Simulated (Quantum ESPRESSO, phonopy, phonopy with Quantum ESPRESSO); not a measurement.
# Grüneisen parameters and expansion of CaS (Fm-3m), part 8 of 8

Aim: how the vibrations of CaS shift with volume, and the expansion that follows.

Experimental results on record:
- heat capacity C_P per formula unit 47.4 J/mol/K near room temperature (given in “High-Throughput Prediction of Finite-Temperature Properties using the Quasi-Harmonic Approximation”, 2016, arXiv:1603.06924)

Quantum ESPRESSO 7.5; DFT LDA, scalar-relativistic, plane waves, GBRV ultrasoft pseudopotentials.

So far. Step 24 (Phonons, V/V0 0.97): No mode is imaginary beyond numerical noise along the path. The highest zone-centre mode (no LO–TO term) moved by +6.4 % for a volume change of -3.0 %. Step 24 (Phonons, V/V0 0.97): The time given is that of the 2 pw.x runs on displaced cells behind this step.

The database entry behind the starting cell differs from later determinations by our own check (0.1 to 0.3 % short, probably kX units), so it need not match the best structure at ambient conditions.

### Step 25. Ground state at this cell, V/V0 1.05

A tight ground state at this cell gives the energy of this member; its pressure is the stress at this cutoff, which can carry an offset from the finite basis.

This step: DFT LDA, scalar-relativistic, plane waves, GBRV ultrasoft pseudopotentials (Quantum ESPRESSO 7.5).

System of this step: CaS. The structure is cubic, space group Fm-3m (No. 225). Conventional cell: a = 5.654 Å, b = 5.654 Å, c = 5.654 Å, α = 90.00°, β = 90.00°, γ = 90.00°. Nearest to Ca lie 6 S at 2.83 Å. Nearest to S lie 6 Ca at 2.83 Å. Farther neighbours and most contacts between anions are not listed.

The input, scf.in:

```
&control
   calculation = 'scf'
   prefix = 'x'
   outdir = './tmp'
   pseudo_dir = './pseudo'
   tprnfor = .true.
   tstress = .true.
/
&system
   ibrav = 0
   nat = 2
   ntyp = 2
   ecutwfc = 40.0
   ecutrho = 240.0
   occupations = 'fixed'
   nbnd = 10
/
&electrons
   conv_thr = 1.0d-12
   mixing_beta = 0.7
   electron_maxstep = 100
/
ATOMIC_SPECIES
 Ca     40.0780  Ca.upf
 S      32.0600  S.upf
CELL_PARAMETERS angstrom
     0.000000000    2.827189065    2.827189065
     2.827189065    0.000000000    2.827189065
     2.827189065    2.827189065    0.000000000
ATOMIC_POSITIONS crystal
 Ca     0.000000000   0.000000000   0.000000000
 S      0.500000000   0.500000000   0.500000000
K_POINTS automatic
 8 8 8 0 0 0
```

Run with:

```console
$ OMP_NUM_THREADS=1 mpirun -n 4 pw.x -nk 4 -in scf.in > scf.out
```

Log:

```text
[banner, memory and clock lines left out]
Program PWSCF v.7.5

     Message from routine setup:
     using ibrav=0 with symmetry is DISCOURAGED, use correct ibrav instead

     G-vector sticks info

     bravais-lattice index     =            0
     lattice parameter (alat)  =       7.5556  a.u.
     unit-cell volume          =     304.9939 (a.u.)^3
     number of atoms/cell      =            2
     number of atomic types    =            2
     number of electrons       =        16.00
[...]
atom    2 type  2   force =     0.00000000   -0.00000000   -0.00000000

     Total force =     0.000000     Total SCF correction =     0.000000

     Computing stress (Cartesian axis) and pressure

          total   stress  (Ry/bohr**3)                   (kbar)     P=      -29.83
  -0.00020280  -0.00000000  -0.00000000          -29.83       -0.00       -0.00
  -0.00000000  -0.00020280  -0.00000000           -0.00      -29.83       -0.00
  -0.00000000  -0.00000000  -0.00020280           -0.00       -0.00      -29.83

     XML data file, charge density, pseudopotentials, collected wavefunctions
[key lines of the parts left out:]
!    total energy              =     -99.33191369 Ry
convergence has been achieved in  13 iterations
```

Run time: 4.1 s. Hardware: 4 MPI ranks of Arm Neoverse V1, shared host; 16 s of CPU time.

The run ends at a pressure of -2.98 GPa.

### Step 26. Born charges and dielectric tensor

In a polar crystal the Born charges and ε∞ give the long-range dipole term that a finite supercell misses. They are those of this k-mesh and were not tested on a denser one; where the gap is small they converge slowly, and the LO modes with them.

The input, ph.in:

```
phonons
&inputph
   prefix = 'x'
   outdir = './tmp'
   fildyn = 'x.dyn'
   tr2_ph = 1.0d-18
   epsil = .true.
/
0.000000000 0.000000000 0.000000000
```

scf.in is that of step 25.

Run with:

```console
$ OMP_NUM_THREADS=1 mpirun -n 4 ph.x -nk 4 -in ph.in > ph.out
```

Log:

```text
[banner, memory and clock lines left out]
Program PHONON v.7.5

     ./tmp/x.save/

     IMPORTANT: XC functional enforced from input :
     Exchange-correlation= PZ
                           (   1   1   0   0   0   0   0)
     Any further DFT definition will be discarded
     Please, verify this is what you really want

     G-vector sticks info

     Check: negative core charge=   -0.000001
     Reading collected, re-writing distributed wavefunctions in ./tmp/

     Number and degeneracy of irreps per q-point
       N         xq(1)         xq(2)         xq(3)   N irreps
[...]
freq (    1) =      -0.296262 [THz] =      -9.882251 [cm-1]
     freq (    2) =      -0.296262 [THz] =      -9.882251 [cm-1]
     freq (    3) =      -0.296262 [THz] =      -9.882251 [cm-1]
     freq (    4) =       6.531715 [THz] =     217.874550 [cm-1]
     freq (    5) =       6.531715 [THz] =     217.874550 [cm-1]
     freq (    6) =       6.531715 [THz] =     217.874550 [cm-1]
 **************************************************************************

     Mode symmetry, O_h (m-3m)  point group:

     freq (   1-   3) =         -9.9  [cm-1]   --> T_1u G_15  G_4- I
     freq (   4-   6) =        217.9  [cm-1]   --> T_1u G_15  G_4- I
```

Run time: 50 s. Hardware: 4 MPI ranks; 3.3 min of CPU time.

The Born charges sum to zero within 0.0030 e; the rest is removed before use. Acoustic frequencies in this log differ from zero by the error of the sum rule, which ph.x does not impose.

### Step 27. A displaced supercell

One atom (for the harmonic constants) or a pair of atoms (for the cubic ones) is moved by a few hundredths of an ångström; the forces on all atoms give a column of force constants. The threshold is tight because the forces are small.

System of this step: CaS. The structure is orthorhombic, space group Imm2 (No. 44). The conventional cell has a = 7.996 Å, b = 11.309 Å, c = 7.996 Å, α = 90.00°, β = 90.00°, γ = 90.00°. Nearest to Ca lie 6 S at 2.81 to 2.84 Å. Nearest to Ca lie 6 S at 2.83 Å. Ca has 6 S at 2.83 Å nearest. Nearest to S lie 6 Ca at 2.83 Å. Farther neighbours and most contacts between anions are not listed.

The input, disp-00001.in:

```
&control
   calculation = 'scf'
   prefix = 'x'
   outdir = './tmp'
   pseudo_dir = './pseudo'
   tprnfor = .true.
   disk_io = 'none'
/
&system
   ibrav = 0
   nat = 16
   ntyp = 2
   ecutwfc = 40.0
   ecutrho = 240.0
   occupations = 'fixed'
   nbnd = 66
/
&electrons
   conv_thr = 1.0d-11
   mixing_beta = 0.7
   electron_maxstep = 100
/
ATOMIC_SPECIES
 Ca     40.0780  Ca.upf
 S      32.0600  S.upf
CELL_PARAMETERS angstrom
     0.000000000    5.654378130    5.654378130
     5.654378130    0.000000000    5.654378130
     5.654378130    5.654378130    0.000000000
ATOMIC_POSITIONS crystal
 Ca     0.002501095   0.000000000   0.000000000
 Ca     0.500000000   0.000000000   0.000000000
 Ca     0.000000000   0.500000000   0.000000000
 Ca     0.500000000   0.500000000   0.000000000
 Ca     0.000000000   0.000000000   0.500000000
 Ca     0.500000000   0.000000000   0.500000000
 Ca     0.000000000   0.500000000   0.500000000
 Ca     0.500000000   0.500000000   0.500000000
 S      0.250000000   0.250000000   0.250000000
 S      0.750000000   0.250000000   0.250000000
 S      0.250000000   0.750000000   0.250000000
 S      0.750000000   0.750000000   0.250000000
 S      0.250000000   0.250000000   0.750000000
 S      0.750000000   0.250000000   0.750000000
 S      0.250000000   0.750000000   0.750000000
 S      0.750000000   0.750000000   0.750000000
K_POINTS automatic
 3 3 3 0 0 0
```

Run with:

```console
$ OMP_NUM_THREADS=1 mpirun -n 2 pw.x -nk 2 -in disp-00001.in > disp-00001.out
```

Log:

```text
[banner, memory and clock lines left out]
Program PWSCF v.7.5

     Message from routine setup:
     using ibrav=0 with symmetry is DISCOURAGED, use correct ibrav instead

     G-vector sticks info

     bravais-lattice index     =            0
     lattice parameter (alat)  =      15.1112  a.u.
     unit-cell volume          =    2439.9512 (a.u.)^3
     number of atoms/cell      =           16
     number of atomic types    =            2
     number of electrons       =       128.00
[...]
atom    1 type  1   force =    -0.00000000   -0.00281403   -0.00281403
     atom    2 type  1   force =     0.00000000    0.00082887    0.00082887
     atom    3 type  1   force =     0.00065787   -0.00002899    0.00017073
[...]
atom   15 type  2   force =     0.00000266    0.00012490    0.00012490
     atom   16 type  2   force =     0.00000024   -0.00000682   -0.00000682

     Total force =     0.004650     Total SCF correction =     0.000002
     Message from routine punch:
     Nothing written, as per user request (disk_io='none')
[key lines of the parts left out:]
!    total energy              =    -794.65485959 Ry
convergence has been achieved in  14 iterations
```

Elapsed: 2.7 min, on 2 MPI ranks; 5.4 min of CPU time.

### Step 28. Lattice dynamics at this volume, V/V0 1.05

This step: DFT LDA, scalar-relativistic, plane waves, GBRV ultrasoft pseudopotentials (phonopy with Quantum ESPRESSO 4.10.0 / 7.5).

Wall time 2.8 min (4 threads).

No mode is imaginary beyond numerical noise along the path. The highest zone-centre mode (no LO–TO term) moved by -10.2 % for a volume change of +5.0 %.

The time given is that of the 2 pw.x runs on displaced cells behind this step.

### Step 29. Mode Grüneisen parameters

This step: DFT LDA, scalar-relativistic, plane waves, GBRV ultrasoft pseudopotentials (phonopy 4.10.0).

This step gave:

```
share of modes with a negative Grüneisen parameter : 0
```

Mean Grüneisen, by row:

| T (K) | heat-capacity-weighted mean | root mean square |
| --- | --- | --- |
| 50 | 1.112 | 1.294 |
| 100 | 1.336 | 1.481 |
| 200 | 1.413 | 1.54 |
| 300 | 1.428 | 1.551 |
| 500 | 1.435 | 1.556 |
| 800 | 1.437 | 1.558 |

Mean mode Grueneisen parameter against wavenumber:

| wavenumber (cm⁻¹) | mean mode Grueneisen parameter |
| --- | --- |
| 6 | - |
| 18 | - |
| 29 | 1.03 |
| 41 | 0.558 |
| 53 | 1.09 |
| 64 | 0.792 |
| 76 | 0.928 |
| 88 | 0.949 |
| 100 | 0.892 |
| 112 | 0.79 |
| 123 | 0.557 |
| 135 | 0.814 |
| 147 | 1.03 |
| 158 | 1.27 |
| 170 | 1.29 |
| 182 | 0.758 |
| 194 | 1.04 |
| 205 | 1.59 |
| 217 | 1.65 |
| 229 | 1.84 |
| 241 | 1.89 |
| 252 | 1.94 |
| 264 | 1.91 |
| 276 | 1.34 |
| 288 | 1.14 |
| 299 | 1.1 |
| 311 | 1.06 |
| 323 | 1.05 |
| 334 | 1.06 |
| 346 | 1.06 |

Volume series, by row:

| V/V0 | V (Å³/atom) | pressure (GPa) | E - E0 (meV/atom) | gap (eV) | zero-point energy (meV/atom) | lowest on the path (cm⁻¹) | highest at Gamma without the LO-TO term (cm⁻¹) |
| --- | --- | --- | --- | --- | --- | --- | --- |
| 0.97 | 20.88 | 2.204 | 4.394 | 1.885 | 40.45 | 0 | 257.9 |
| 0.985 | 21.2 | 1.061 | 1.101 | 1.93 | 39.55 | 0 | 250.1 |
| 1 | 21.52 | 0.005 | 0 | 1.973 | 38.66 | 0 | 242.4 |
| 1.015 | 21.84 | -0.974 | 0.925 | 2.014 | 37.79 | 0 | 234.9 |
| 1.03 | 22.17 | -1.88 | 3.777 | 2.052 | 36.94 | 0 | 227.4 |
| 1.05 | 22.6 | -2.983 | 10.3 | 2.101 | 35.83 | 0 | 217.7 |

Optical frequency at Gamma without the LO-TO term, mode 4 against V/V0:

| V/V0 | optical frequency at Gamma without the LO-TO term, mode 4 (cm⁻¹) |
| --- | --- |
| 0.9700 | 258 |
| 0.9850 | 250 |
| 1.0000 | 242 |
| 1.0150 | 235 |
| 1.0300 | 227 |
| 1.0500 | 218 |

Grüneisen at points, by row:

| point | branch | frequency (cm⁻¹) | mode Grüneisen parameter |
| --- | --- | --- | --- |
| Γ | 4 | 242.4 | 2.09 |
| Γ | 6 | 352.9 | 1.07 |
| X | 1 | 121.9 | 0.01 |
| X | 3 | 184.9 | 0.22 |
| X | 4 | 250.1 | 2.2 |
| X | 6 | 267.4 | 2.16 |
| U | 1 | 138.4 | 1.05 |
| U | 2 | 173.9 | 0.15 |
| U | 3 | 188.2 | 0.69 |
| U | 4 | 236.3 | 2.14 |
| U | 5 | 252.7 | 1.95 |
| U | 6 | 266.9 | 2.16 |
| K | 1 | 138.4 | 1.05 |
| K | 2 | 173.9 | 0.15 |
| K | 3 | 188.2 | 0.69 |
| K | 4 | 236.3 | 2.14 |
| K | 5 | 252.7 | 1.95 |
| K | 6 | 266.9 | 2.16 |
| L | 1 | 173.4 | 2.06 |
| L | 3 | 209.3 | 1.79 |
| L | 5 | 271.8 | 1.13 |
| L | 6 | 284.8 | 1.07 |
| W | 1 | 161 | 0.12 |
| W | 3 | 196.9 | 1.75 |
| W | 4 | 216.6 | 1.57 |
| W | 5 | 263.2 | 2.16 |

### Step 30. Quasi-harmonic fit by phonopy

This step gave:

```
volume expansion coefficient at 300 K : 39.84 1e-6/K
isothermal bulk modulus at 300 K      : 63.91 GPa
C_P at 300 K                          : 23.36 J/mol-atom/K
Grüneisen parameter at 300 K          : 1.459
```

The energy (each curve on its own zero) by volume; values in meV/atom:

| volume (Å³/atom) | static | F at 0 K | F at 300 K | F at 900 K |
| --- | --- | --- | --- | --- |
| 20.876 | 4.39 | 6.65 | 9.08 | 17.4 |
| 21.199 | 1.1 | 2.45 | 3.96 | 9.04 |
| 21.522 | 0 | 0.46 | 1.03 | 2.88 |
| 21.845 | 0.92 | 0.51 | 0.12 | -1.29 |
| 22.167 | 3.78 | 2.51 | 1.13 | -3.57 |
| 22.598 | 10.3 | 7.92 | 5.19 | -3.92 |

Phonopy-qha, vinet fit of F(V) at each temperature; no electronic free energy. Qha vinet, by row:

| T (K) | fitted volume (Å³/atom) | alpha_V (1e-6/K) | B_T (GPa) | C_P (J/mol-atom/K) | Grueneisen |
| --- | --- | --- | --- | --- | --- |
| 100 | 21.69 | 19.92 | 66.07 | 12.77 | 1.337 |
| 150 | 21.71 | 29.7 | 65.58 | 18.2 | 1.407 |
| 200 | 21.75 | 34.9 | 65.04 | 20.94 | 1.435 |
| 250 | 21.79 | 37.9 | 64.48 | 22.44 | 1.449 |
| 300 | 21.83 | 39.84 | 63.91 | 23.36 | 1.459 |
| 350 | 21.88 | 41.24 | 63.33 | 23.97 | 1.467 |
| 400 | 21.92 | 42.32 | 62.76 | 24.41 | 1.473 |
| 450 | 21.97 | 43.22 | 62.18 | 24.74 | 1.479 |
| 500 | 22.02 | 44.02 | 61.59 | 25.01 | 1.485 |
| 550 | 22.07 | 44.74 | 61.01 | 25.24 | 1.49 |
| 600 | 22.12 | 45.41 | 60.42 | 25.44 | 1.495 |
| 650 | 22.17 | 46.06 | 59.84 | 25.62 | 1.501 |
| 700 | 22.22 | 46.69 | 59.25 | 25.79 | 1.506 |
| 750 | 22.27 | 47.31 | 58.66 | 25.95 | 1.511 |
| 800 | 22.32 | 47.92 | 58.07 | 26.1 | 1.517 |

Table of volume expansion coefficient, phonopy-qha, Vinet by temperature:

temperature (K), volume expansion coefficient, phonopy-qha, Vinet (1e-6/K) and a bar from the least value:
```
       75       12.7 
      100       19.9 ######
      125       25.6 ###########
      150       29.7 ##############
      175       32.7 #################
      200       34.9 ###################
      225       36.6 ####################
      250       37.9 #####################
      275       39.0 ######################
      300       39.8 #######################
      325       40.6 ########################
      350       41.2 ########################
      375       41.8 #########################
      400       42.3 #########################
      425       42.8 #########################
      475       43.6 ##########################
      500       44.0 ##########################
      525       44.4 ###########################
      550       44.7 ###########################
      575       45.1 ###########################
      600       45.4 ############################
      625       45.7 ############################
      650       46.1 ############################
      675       46.4 ############################
      700       46.7 #############################
      725       47.0 #############################
      750       47.3 #############################
      775       47.6 #############################
      800       47.9 ##############################
      825       48.2 ##############################
```

The fit gives a volume expansion of 39.8 × 10⁻⁶/K at 300 K.

### Step 31. Summary of results

| Item | Value |
| --- | --- |
| volume expansion coefficient at 300 K | 39.84 1e-6/K |
| isothermal bulk modulus at 300 K | 63.91 GPa |
| C_P at 300 K | 23.36 J/mol-atom/K |
| Grüneisen parameter at 300 K | 1.459 |
| mean mode Grüneisen parameter at 300 K | 1.43 |

In words: Near room temperature CaS expands by 39.8 × 10⁻⁶/K in volume by LDA, with C_P = 23.4 J/(mol K) per mole of atoms and B_T = 63.9 GPa. The q-mesh is coarse, and the expansion can converge slowly with it. The table stops at 825 K because beyond it the fitted volume comes within 1 % of the largest computed cell, where the fit loses its support. C_P at room temperature is 94 % of the classical 3R an atom. A measured heat capacity per formula unit near room temperature is 47.4 J/mol/K (arXiv:1603.06924); the calculated 46.7 J/mol/K differs by -1 %. The heat-capacity-weighted Grüneisen parameter goes from 1.11 at 50 K to 1.44 at 800 K. Weighting γ by the density of states and each mode's heat capacity at 300 K, modes below 120 cm⁻¹ give about 4 % of the sum of γC that drives the expansion, those up to 240 cm⁻¹ 53 % and the rest 43 %. Among the labelled points γ is largest for branch 4 at X (250 cm⁻¹, 2.2) and smallest for branch 1 at X (122 cm⁻¹, 0.01). The supercell is small: only its own wavevectors are exact, and branches between them are interpolated and can be misplaced.

[Logs are printed without paths, hosts, clocks, repeated set-up lines and the standing remarks that a program may print on its own settings, such as how far it seeks lower states.]

[Hosts, paths, dates, database ids (printed as entryN), source tags and the programs' standing remarks are cut or masked in the printed files.]

[A step with changed settings may run another functional than the one named; its input shows which.]

[Of the runs on displaced cells, only some may be shown.]
